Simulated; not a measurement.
# Band gap of Sr2TaGaO6 (I4/m) from density functionals to GW

Aim: the gap of Sr2TaGaO6 (I4/m) at several levels of theory on one structure, with the time that each takes.

Calculated with an electronic-structure code; density functionals, hybrids and G0W0, plane waves, PAW.

### Step 1. Starting point

It takes space group I4/m (No. 87, tetragonal). Conventional cell: a = 5.575 Å, b = 5.575 Å, c = 7.895 Å, α = 90.00°, β = 90.00°, γ = 90.00°. Sr has 12 O at 2.70 to 2.89 Å nearest. Nearest to Ta lie 6 O at 1.97 to 1.98 Å. Ga has 6 O at 1.97 to 1.98 Å nearest. Nearest to O lie 1 Ga at 1.97 Å and 1 Ta at 1.97 Å and 4 Sr at 2.79 Å. Nearest to O lie 1 Ga at 1.98 Å and 1 Ta at 1.98 Å and 4 Sr at 2.70 to 2.89 Å. Farther neighbours and most contacts between anions are not listed.

The cell and positions come from the Crystallography Open Database and are kept as given unless a step says otherwise. Spin-orbit coupling is left out unless a step names it.

The logs state that the PAW files were generated under PBE.

### Step 2. LDA on the 6×6×6 mesh

This step: DFT, LDA, plane waves, PAW; PAW set soft_1.

File input.yaml:

```yaml
crystal:
  lattice:
    - [-2.787695, 2.787695, 3.94745]
    - [2.787695, -2.787695, 3.94745]
    - [2.787695, 2.787695, -3.94745]
  atoms:
    - { symbol: Sr, position: [0.75, 0.25, 0.5] }
    - { symbol: Sr, position: [0.25, 0.75, 0.5] }
    - { symbol: Ta, position: [0.5, 0.5, 0.0] }
    - { symbol: Ga, position: [0.0, 0.0, 0.0] }
    - { symbol: O, position: [0.2499, 0.2499, 0.0] }
    - { symbol: O, position: [0.7501, 0.7501, 0.0] }
    - { symbol: O, position: [0.2327, 0.2671, 0.4998] }
    - { symbol: O, position: [0.2671, 0.7673, 0.0344] }
    - { symbol: O, position: [0.7673, 0.7329, 0.5002] }
    - { symbol: O, position: [0.7329, 0.2327, 0.9656] }
kpoints:
  mp_grid: { grid: [6, 6, 6] }
  band_path:
    path:
      - [0.0, 0.0, 0.0]
      - [0.0, 0.0, 0.5]
      - [0.25, 0.25, 0.25]
      - [0.0, 0.5, 0.0]
      - [0.5, 0.5, -0.5]
      - [0.37468013, 0.62531987, -0.37468013]
      - [-0.37468013, 0.37468013, 0.37468013]
      - [-0.24936026, 0.24936026, 0.5]
    npoints: 1
hamiltonian:
  xc: lda
  pseudopotentials: { kind: paw, paw: { folder: soft_1 }, xc_functional: pbe }
scf:
  occupations: { method: fixed }
  n_extra_bands: 7
output:
  eigenvalues: true
  forces: true
  stress: true
```

Started as:

```console
$ dft run input.yaml --threads 2 --pin off --max-ram 92160MiB --backend cuda --events-out ev --progress --plain --runs-dir out --devices 1 --max-vram 13GiB
```

Numbers of over 12 decimals in the logs are rounded to 6 here.

Output:

```text
scf.n_extra_bands = 7 over 41 filled bands (N_el = 82.0): the run solves 48 bands
GPUs: using 1 of 1 available (devices: 1).
Engine: dft, x86_64-unknown-linux-gnu
Pseudopotentials: kind: paw
Pseudopotential: Sr, paw, valence charge 10, recommended cutoff 420 eV (normal), soft_1/Sr.paw
Pseudopotential: Ta, paw, valence charge 13, recommended cutoff 420 eV (normal), soft_1/Ta.paw
Pseudopotential: Ga, paw, valence charge 13, recommended cutoff 420 eV (normal), soft_1/Ga.paw
Pseudopotential: O, paw, valence charge 6, recommended cutoff 420 eV (normal), soft_1/O.paw
Functional definition: SPW92
  exchange = slater_x
  correlation = pw_c
device memory: the entry about to start is reckoned to put 2.5 GiB on a device that reports 46.9 GiB free (of which the cap on the GPU budget leaves the run 13.0 GiB)
GPU FFT provider: cuFFT
GPU libraries: cuBLAS 13.8.2, cuFFT 12.4.0, cuSOLVER 12.3.4
Crystal: 10 atoms, lattice volume = 122.706 Å³
Basis set: ecut = 420 eV, 2421 PW (Γ)
Bands: 48, of which v1, the nominal top of the filled ones, is band 41 counted from 1 (40 counted from 0)
Symmetry: 8 space group operations
Space group: I4/m (ITA 87), of the structure as read, at distance tolerance 5.0e-5 Å
k-points: 36 of 216
Non-local potential: Sr, projectors of the file, l = 0: 3, l = 1: 2, l = 2: 2
Non-local potential: Ta, projectors of the file, l = 0: 3, l = 1: 2, l = 2: 2, l = 3: 1
Non-local potential: Ga, projectors of the file, l = 0: 2, l = 1: 2, l = 2: 3, l = 3: 1
Non-local potential: O, projectors of the file, l = 0: 2, l = 1: 2, l = 2: 1
PAW form: soft (Blöchl's): semilocal exchange-correlation on the pseudo side does not see the compensation charge
PAW frozen core: Sr, regenerated for the run's functional, and the local potential with it (the file was generated under x = pbe(κ = 0.804, μ = 0.219515), c = pbe(β = 0.066725))
PAW frozen core: Ta, regenerated for the run's functional, and the local potential with it (the file was generated under x = pbe(κ = 0.804, μ = 0.219515), c = pbe(β = 0.066725))
PAW frozen core: Ga, regenerated for the run's functional, and the local potential with it (the file was generated under x = pbe(κ = 0.804, μ = 0.219515), c = pbe(β = 0.066725))
PAW frozen core: O, regenerated for the run's functional, and the local potential with it (the file was generated under x = pbe(κ = 0.804, μ = 0.219515), c = pbe(β = 0.066725))
PAW one-centre angular grid: Sr, 110 points (default); XC on 64 Gauss nodes
PAW one-centre angular grid: Ta, 590 points (default); XC on 64 Gauss nodes
PAW one-centre angular grid: Ga, 590 points (default); XC on 64 Gauss nodes
PAW one-centre angular grid: O, 110 points (default); XC on 64 Gauss nodes
Initial density: superposition of atomic densities (chi_scale 0.1, normalization cell, long waves kept (reshape's long-wave potential 0.00 eV rms))
Initial wavefunctions: pseudopotential atomic-orbital guess
GPU buffer pool allocated for 64000 grid points (all kernels)
GPU transforms: local potential and band sums: pruned to the plane-wave sphere, on 40×40×40
Functional: x = slater, c = lda
SCF iter   1: F=—  HF=-23625.832280 eV  |F-HF|=—  |Δ(HF+E_count)|=         —  Δρ=6.87e-2  dr2=4.14e0  ethr=3.10e-3  ⟨swp⟩=6.0  Hψ=7152  notcnv=0  defer=149
preconditioner: auto → Resta (q_TF=auto, 2.551 Å⁻¹)  ε∞=4.8  [insulator: Δε(μ)=3.881 eV  Ē_g=14.342 eV  n_scr=26 (ndim 8)  ℏωp=28.0 eV  f_vac=0.000  ε∞_Penn≈4.8]
SCF iter   2: F=—  HF=-23624.916192 eV  |F-HF|=—  |Δ(HF+E_count)|=   9.16e-1  Δρ=3.33e-2  dr2=1.23e0  ethr=3.10e-3  ⟨swp⟩=3.1  Hψ=3365  notcnv=0  defer=134
SCF iter   3: F=—  HF=-23624.609931 eV  |F-HF|=—  |Δ(HF+E_count)|=   3.06e-1  Δρ=1.86e-2  dr2=3.25e-1  ethr=1.49e-3  ⟨swp⟩=3.7  Hψ=3258  notcnv=0  defer=162
SCF iter   4: F=—  HF=-23624.519652 eV  |F-HF|=—  |Δ(HF+E_count)|=   9.03e-2  Δρ=4.14e-3  dr2=1.40e-2  ethr=3.96e-4  ⟨swp⟩=2.4  Hψ=2963  notcnv=0  defer=160
SCF iter   5: F=—  HF=-23624.518945 eV  |F-HF|=—  |Δ(HF+E_count)|=   7.06e-4  Δρ=5.11e-4  dr2=2.59e-4  ethr=1.71e-5  ⟨swp⟩=2.9  Hψ=3110  notcnv=0  defer=178
SCF iter   6: F=—  HF=-23624.518981 eV  |F-HF|=—  |Δ(HF+E_count)|=   3.54e-5  Δρ=4.00e-4  dr2=1.52e-4  ethr=3.16e-7  ⟨swp⟩=2.0  Hψ=2913  notcnv=0  defer=178
SCF iter   7: F=—  HF=-23624.518908 eV  |F-HF|=—  |Δ(HF+E_count)|=   7.27e-5  Δρ=9.93e-5  dr2=7.23e-6  ethr=1.85e-7  ⟨swp⟩=2.0  Hψ=2839  notcnv=0  defer=171
SCF iter   8: F=—  HF=-23624.518854 eV  |F-HF|=—  |Δ(HF+E_count)|=   5.37e-5  Δρ=4.98e-5  dr2=2.12e-6  ethr=8.82e-9  ⟨swp⟩=2.0  Hψ=2979  notcnv=0  defer=154
SCF iter   9: F=—  HF=-23624.518854 eV  |F-HF|=—  |Δ(HF+E_count)|=   4.30e-7  Δρ=1.22e-5  dr2=1.44e-7  ethr=2.59e-9  ⟨swp⟩=2.0  Hψ=2853  notcnv=0  defer=154
SCF iter  10: F=-23624.518854 eV  HF=-23624.518854 eV  |F-HF|=1.46e-9  |Δ(HF+E_count)|=   2.04e-8  Δρ=2.65e-6  dr2=7.01e-9  ethr=1.22e-10  ⟨swp⟩=18.2  Hψ=10834  notcnv=0
SCF 1 converged in 10 iterations: F = -23624.518854 eV  dr2 = 7.01e-9
[...]
device memory: the entry about to start is reckoned to put 1.7 GiB on a device that reports 46.9 GiB free (of which the cap on the GPU budget leaves the run 13.0 GiB)
NSCF: frozen V_eff on 8 k-points
SCF converged after 10 iterations
Free energy (F): -23624.518854 eV
Harris-Foulkes:  -23624.518854 eV  (|F-HF|=1.46e-9)
Internal energy: -23624.518854 eV  (E = F + TS)
E sigma→0 (E₀):  -23624.518854 eV
Fermi energy:    9.629215 eV
--- Per-component energies (eV) ---
  E_band       = -262.026885
  E_kinetic    = 1977.260489
  E_local      = -5136.795673  (includes V_loc(G=0)·N_el)
  E_nonlocal   = 712.268076
  E_hartree    = 2112.898312
  E_xc         = -1152.200943
  E_vxc        = -1146.611602  (∫ρ·V_xc dr)
  E_paw        = -16080.889606  (= ΣΔE_a)
  E_vpaw       = -893.945209  (= ΣTr[D̂ρ^β])
  E_aug_tail   = 0.004737  (compensation charges beyond the density's cutoff)
  E_ewald      = -6060.221522
  E_core_change = 3.157277  (= ΣΔE_core)
  E_smearing   = -0.000000  (= −TS)
  E_closure    = -0.000000  (closes the sum)
  Σ components = -23624.518854   (vs F -23624.518854, Δ=0.00e0)
--- Forces (eV/Å), atoms counted from 1 ---
  atom   1  Sr     0.00000000     0.00000000     0.00000000
  atom   2  Sr    -0.00000000     0.00000000     0.00000000
  atom   3  Ta    -0.00000000     0.00000000     0.00000000
  atom   4  Ga    -0.00000000     0.00000000     0.00000000
  atom   5  O      0.00000000     0.00000000     0.06478268
  atom   6  O      0.00000000    -0.00000000    -0.06478268
  atom   7  O      0.10413931     0.01175111     0.00000000
  atom   8  O     -0.01175111     0.10413931    -0.00000000
  atom   9  O     -0.10413931    -0.01175111     0.00000000
  atom  10  O      0.01175111    -0.10413931    -0.00000000
  max |Σ_I F_I| component: 2.78e-17 eV/Å
--- Stress (GPa, compression-positive) ---
       -6.490927      -0.000000       0.000000
        0.000000      -6.490927       0.000000
        0.000000       0.000000      -6.248065
  P = ⅓ Tr σ = -6.4100 GPa (-64.100 kbar)
--- Band table (eV; the first three rows and the last of 36) ---
  k-point 0: bands = [... 37 lower, 9.0515, 9.5460, 9.6292, 9.6292, 13.6090, 13.6090, 13.6382, 14.7097, ... 3 higher]
  k-point 1: bands = [... 37 lower, 8.8965, 9.3184, 9.3423, 9.6160, 13.6468, 13.9211, 13.9329, 15.2750, ... 3 higher]
  k-point 2: bands = [... 37 lower, 8.5544, 8.8457, 8.8603, 9.5824, 13.7375, 14.4315, 14.5222, 15.3718, ... 3 higher]
  k-point 35: bands = [... 37 lower, 8.1109, 8.7035, 8.7035, 9.5376, 13.8040, 14.7843, 14.8303, 14.8303, ... 3 higher]
```

Run time: 16 s. Hardware: 1 × NVIDIA H100 80GB HBM3 (shared by 6 runs) with 2 threads of AMD EPYC 7R13 (Zen 3), shared host; peak memory 0.95 GiB; 29 s of CPU time.

Reading the cycles: dr2 is the Hartree energy of the density residual (eV), the measure of convergence; HF is the Harris–Foulkes estimate of the energy, which meets the free energy F at convergence.

This step gave:

```
pressure             : -6.410 GPa
gap                  : 3.980 eV
valence top at       : Γ
conduction bottom at : Γ
least direct gap     : 3.980 eV
```

Over mesh and listed points the gap is 3.980 eV, direct, at k = Γ. The pressure in this cell is -6 GPa; the cell is kept.

### Step 3. r2SCAN on the 6×6×6 mesh

Levels along a band path and on the mesh show where this functional puts the band edges.

This step: DFT, r2SCAN, plane waves, PAW; PAW set soft_1.

Changes to input.yaml since step 2:

```diff
@@ -20,16 +20,12 @@
     path:
-      - [0.0, 0.0, 0.0]
-      - [0.0, 0.0, 0.5]
-      - [0.25, 0.25, 0.25]
-      - [0.0, 0.5, 0.0]
-      - [0.5, 0.5, -0.5]
-      - [0.37468013, 0.62531987, -0.37468013]
-      - [-0.37468013, 0.37468013, 0.37468013]
-      - [-0.24936026, 0.24936026, 0.5]
-    npoints: 1
+      - [[0.0, 0.0, 0.0], [0.0, 0.0, 0.5], [0.25, 0.25, 0.25], [0.0, 0.5, 0.0], [0.0, 0.0, 0.0], [0.5, 0.5, -0.5], [0.37468013, 0.62531987, -0.37468013]]
+      - [[-0.37468013, 0.37468013, 0.37468013], [0.0, 0.0, 0.0]]
+      - [[0.0, 0.0, 0.5], [-0.24936026, 0.24936026, 0.5]]
+      - [[0.5, 0.5, -0.24936026], [0.5, 0.5, -0.5]]
+    npoints: 10
 hamiltonian:
-  xc: lda
-  pseudopotentials: { kind: paw, paw: { folder: soft_1 }, xc_functional: pbe }
+  xc: r2scan
+  pseudopotentials: { kind: paw, paw: { folder: soft_1 } }
 scf:
-  occupations: { method: fixed }
+  occupations: { method: fermi_dirac, width: 0.02 }
   n_extra_bands: 7
@@ -39 +35,5 @@
   stress: true
+  write_density: true
+  write_potential: true
+  elf: true
+  volumetric_format: npy
```

Output:

```text
[...]
GPUs: using 1 of 1 available (devices: 1).
[...]
GPU FFT provider: cuFFT
GPU libraries: cuBLAS 13.8.2, cuFFT 12.4.0, cuSOLVER 12.3.4
Crystal: 10 atoms, lattice volume = 122.706 Å³
Basis set: ecut = 500 eV, 3119 PW (Γ), exchange–correlation on 180×180×180 points (64 copies of the dense FFT grid, shifted against one another)
Bands: 48, of which v1, the nominal top of the filled ones, is band 41 counted from 1 (40 counted from 0)
Symmetry: 8 space group operations
[...]
k-points: 36 of 216
[...]
GPU buffer pool allocated for 91125 grid points (all kernels)
[...]
SCF iter   1: F=—  HF=-24271.969448 eV  |F-HF|=—  |Δ(HF+E_count)|=         —  Δρ=7.09e-2  dr2=3.99e0  dr2_τ=5.47e-1  ethr=3.10e-3  ⟨swp⟩=13.6  Hψ=9443  notcnv=0
[...]
atom   5  O      0.00000000     0.00000000    -0.00606410
  atom   6  O      0.00000000     0.00000000     0.00606410
  atom   7  O      0.03643107    -0.01935403     0.00000000
  atom   8  O      0.01935403     0.03643107     0.00000000
  atom   9  O     -0.03643107     0.01935403     0.00000000
  atom  10  O     -0.01935403    -0.03643107    -0.00000000
  max |Σ_I F_I| component: 1.39e-17 eV/Å
--- Stress (GPa, compression-positive) ---
       -0.060985       0.000002       0.000000
       -0.000002      -0.060985       0.000000
        0.000000       0.000000       0.291448
  P = ⅓ Tr σ = 0.0565 GPa (0.565 kbar)
--- Band table (eV; the first three rows and the last of 36) ---
  k-point 0: bands = [... 37 lower, 9.0753, 9.5760, 9.6536, 9.6536, 14.2229, 14.2229, 14.2508, 15.6782, ... 3 higher]
  k-point 1: bands = [... 37 lower, 8.9229, 9.3481, 9.3708, 9.6403, 14.2606, 14.5157, 14.5269, 16.1106, ... 3 higher]
  k-point 2: bands = [... 37 lower, 8.5844, 8.8703, 8.8853, 9.6085, 14.3469, 15.0147, 15.0873, 16.1941, ... 3 higher]
  k-point 35: bands = [... 37 lower, 8.1342, 8.7272, 8.7272, 9.5656, 14.4075, 15.3807, 15.3807, 15.5896, ... 3 higher]
[key lines of the parts left out:]
SCF converged after 9 iterations
Free energy (F): -24272.171265 eV
Fermi energy:    11.943024 eV
```

It took 20 s on 1 × NVIDIA H100 80GB HBM3 (shared by 6 runs) with 2 threads; peak memory 1.3 GiB.

This step gave:

```yaml
pressure: 0.05649 GPa
filled_bands: 41
gap: 4.569 eV
valence_top_at: Γ
conduction_bottom_at: Γ
least_direct_gap: 4.569 eV
```

Over mesh and path the gap is 4.569 eV, direct, at k = Γ. r2SCAN against LDA: 4.569 − 3.980 = +0.589 eV. The runs also differ in plane-wave cutoff (420 eV and 500 eV), so how much of this comes from the functional alone is not known.

### Step 4. r2SCAN+SOC on the 6×6×6 mesh

This run has two-component orbitals with spin-orbit coupling.

This step: DFT, r2SCAN with spin-orbit coupling, plane waves, PAW; PAW set soft_1.

input.yaml, the sections that differ from step 3:

```yaml
kpoints:
  mp_grid: { grid: [6, 6, 6] }
  band_path:
    path:
      - [0.0, 0.0, 0.0]
      - [0.0, 0.0, 0.5]
      - [0.25, 0.25, 0.25]
      - [0.0, 0.5, 0.0]
      - [0.5, 0.5, -0.5]
      - [0.37468013, 0.62531987, -0.37468013]
      - [-0.37468013, 0.37468013, 0.37468013]
      - [-0.24936026, 0.24936026, 0.5]
    npoints: 1
hamiltonian:
  xc: r2scan
  pseudopotentials: { kind: paw_fr, paw: { folder: soft_1 } }
scf:
  occupations: { method: fixed }
  n_extra_bands: 14
magnetization:
  noncollinear: true
  spin_orbit: true
# crystal, output: as in step 3
```

Output:

```text
[...]
GPUs: using 1 of 1 available (devices: 1).
[...]
non-collinear run that drives no moment, with spin-orbit: no starting moment large enough to seed its density (crystal.atoms[].spin), no starting occupations that ask for one, no magnetisation constraint and no magnetic field, so the semilocal B_xc is pinned to zero
[...]
k-point 1: bands = [... 78 lower, 9.3718, 9.3718, 9.6352, 9.6352, 14.2022, 14.2022, 14.4028, 14.4028, ... 10 higher]
  k-point 2: bands = [... 78 lower, 8.9095, 8.9095, 9.6033, 9.6033, 14.3168, 14.3168, 14.8971, 14.8971, ... 10 higher]
  k-point 35: bands = [... 78 lower, 8.7603, 8.7603, 9.5603, 9.5603, 14.3842, 14.3842, 15.1417, 15.1417, ... 10 higher]
[key lines of the parts left out:]
SCF converged after 9 iterations
Magnetization: |M| = 0.0000 μB,  M = (+0.0000, +0.0000, +0.0000) μB
Free energy (F): -24236.803051 eV
Fermi energy:    9.654504 eV
P = ⅓ Tr σ = -0.0438 GPa (-0.438 kbar)
```

Wall time 15 s (1 × NVIDIA H100 80GB HBM3 (shared by 6 runs) with 2 threads); peak memory 1.7 GiB; 18 s of CPU time.

Numbers from this step:

* pressure: -0.04376 GPa
* gap: 4.458 eV
* valence top at: Γ
* conduction bottom at: Γ
* least direct gap: 4.458 eV

Over mesh and listed points the gap is 4.458 eV, direct, at k = Γ. r2SCAN+SOC against r2SCAN: 4.458 − 4.569 = −0.111 eV, with the same mesh, set of files (read in its fully relativistic form for the spin-orbit run) and cutoff, and both edges at the same k points. The spin-orbit run sees mesh and listed points alone, so its gap is an upper bound: the coupling can move an edge off these points, and the change over the zone, its sign included where it is small, is not known.

### Step 5. HSE06 on the 4×4×4 mesh

HSE06 mixes in a quarter of exact exchange at short range.

This step: DFT, HSE06, plane waves, PAW; PAW set soft_1.

Changes to input.yaml since step 4:

```diff
@@ -17,3 +17,3 @@
 kpoints:
-  mp_grid: { grid: [6, 6, 6] }
+  mp_grid: { grid: [4, 4, 4] }
   band_path:
@@ -30,17 +30,8 @@
 hamiltonian:
-  xc: r2scan
-  pseudopotentials: { kind: paw_fr, paw: { folder: soft_1 } }
+  xc: hse06
+  pseudopotentials: { kind: paw, paw: { folder: soft_1 } }
 scf:
   occupations: { method: fixed }
-  n_extra_bands: 14
-magnetization:
-  noncollinear: true
-  spin_orbit: true
+  n_extra_bands: 7
 output:
   eigenvalues: true
-  forces: true
-  stress: true
-  write_density: true
-  write_potential: true
-  elf: true
-  volumetric_format: npy
```

Output:

```text
[...]
GPUs: using 1 of 1 available (devices: 1).
[...]
davidson cushion auto → on  (no smearing: the cushion is to keep the highest requested band from converging to the state above it; pin scf.eigensolver.cushion to override)
[...]
GPU FFT provider: cuFFT
GPU libraries: cuBLAS 13.8.2, cuFFT 12.4.0, cuSOLVER 12.3.4
Crystal: 10 atoms, lattice volume = 122.706 Å³
Basis set: ecut = 420 eV, 2421 PW (Γ)
[...]
Fermi energy:    8.908865 eV
[...]
--- Band table (eV; the first three rows and the last of 14) ---
  k-point 0: bands = [... 37 lower, 8.3235, 8.8279, 8.9089, 8.9089, 14.5539, 14.5539, 14.5852, 15.8697, ... 3 higher]
  k-point 1: bands = [... 37 lower, 7.9961, 8.3330, 8.3455, 8.8800, 14.6508, 15.1737, 15.1902, 16.7745, ... 3 higher]
  k-point 2: bands = [... 37 lower, 7.3738, 7.9192, 7.9243, 8.8461, 14.7659, 15.4943, 15.8315, 16.2750, ... 3 higher]
  k-point 13: bands = [... 37 lower, 7.2880, 7.9585, 7.9585, 8.8188, 14.7804, 15.8407, 15.8407, 15.9664, ... 3 higher]
[key lines of the parts left out:]
Free energy (F): -24227.406684 eV
```

Wall time 38 s (1 × NVIDIA H100 80GB HBM3 (shared by 6 runs) with 2 threads); peak memory 1.4 GiB; 51 s of CPU time.

This step gave:

```yaml
gap: 5.645 eV
valence_top_at: Γ
conduction_bottom_at: Γ
least_direct_gap: 5.645 eV
exact_exchange_fraction: 0.25
```

Over mesh and listed points the gap is 5.645 eV, direct, at k = Γ. HSE06 against LDA: 5.645 − 3.980 = +1.665 eV. The runs also differ in mesh (6×6×6 and 4×4×4), so how much of this comes from the functional alone is not known.

### Step 6. PBE0 on the 4×4×4 mesh

PBE0 mixes in a quarter of exact exchange at all distances.

This step: DFT, PBE0, plane waves, PAW; PAW set soft_1.

Changes to input.yaml since step 5:

```diff
@@ -30,3 +30,3 @@
 hamiltonian:
-  xc: hse06
+  xc: pbe0
   pseudopotentials: { kind: paw, paw: { folder: soft_1 } }
```

Output:

```text
[...]
GPUs: using 1 of 1 available (devices: 1).
[...]
GPU FFT provider: cuFFT
GPU libraries: cuBLAS 13.8.2, cuFFT 12.4.0, cuSOLVER 12.3.4
Crystal: 10 atoms, lattice volume = 122.706 Å³
Basis set: ecut = 420 eV, 2421 PW (Γ)
Bands: 48, of which v1, the nominal top of the filled ones, is band 41 counted from 1 (40 counted from 0)
Symmetry: 8 space group operations
[...]
k-points: 14 of 64
[...]
Fermi energy:    8.514608 eV
[...]
--- Band table (eV; the first three rows and the last of 14) ---
  k-point 0: bands = [... 37 lower, 7.9340, 8.4326, 8.5146, 8.5146, 14.9276, 14.9276, 14.9592, 16.2160, ... 3 higher]
  k-point 1: bands = [... 37 lower, 7.6023, 7.9353, 7.9480, 8.4834, 15.0252, 15.5563, 15.5732, 17.1380, ... 3 higher]
  k-point 2: bands = [... 37 lower, 6.9675, 7.5253, 7.5304, 8.4471, 15.1413, 15.8718, 16.2243, 16.6532, ... 3 higher]
  k-point 13: bands = [... 37 lower, 6.8810, 7.5648, 7.5648, 8.4198, 15.1560, 16.2336, 16.2336, 16.3294, ... 3 higher]
[key lines of the parts left out:]
Free energy (F): -24225.242725 eV
```

Elapsed: 43 s, on 1 × NVIDIA H100 80GB HBM3 (shared by 6 runs) with 2 threads; peak memory 1.5 GiB.

This step gave:

```
gap                     : 6.413 eV
valence top at          : Γ
conduction bottom at    : Γ
least direct gap        : 6.413 eV
exact-exchange fraction : 0.25
```

Over mesh and listed points the gap is 6.413 eV, direct, at k = Γ. PBE0 against HSE06: 6.413 − 5.645 = +0.768 eV, with the same mesh, files and cutoff, and both edges at the same k points.

[end of part 1 of 2]

[Paths, hosts, dates, memory and timing lines, banners, echoed tables and standing remarks are left out of the program output.]

[Logs are printed without paths, hosts, clocks, repeated set-up lines and the standing remarks that a program may print on its own settings, such as how far it seeks lower states.]

[Runs of the session that timed out or met a known fault of the program may be left out.]

[Cells called generated may have been cut or substituted from an entry of the Crystallography Open Database or the Materials Project.]

[Hosts, paths, dates, database ids (printed as entryN), source tags and the programs' standing remarks are cut or masked in the printed files.]

[Where an RPA ε∞ is given, it is that of the G0W0 mesh and is not shown converged in it. Names of k-points follow the symmetry that the program found, which can be lower than the space group named. Band edges on a path are those of the sampled points; other points can move an edge, and change direct to indirect where valleys lie close.]

[Hybrid gaps are those of their k-mesh and are not shown converged in it.]
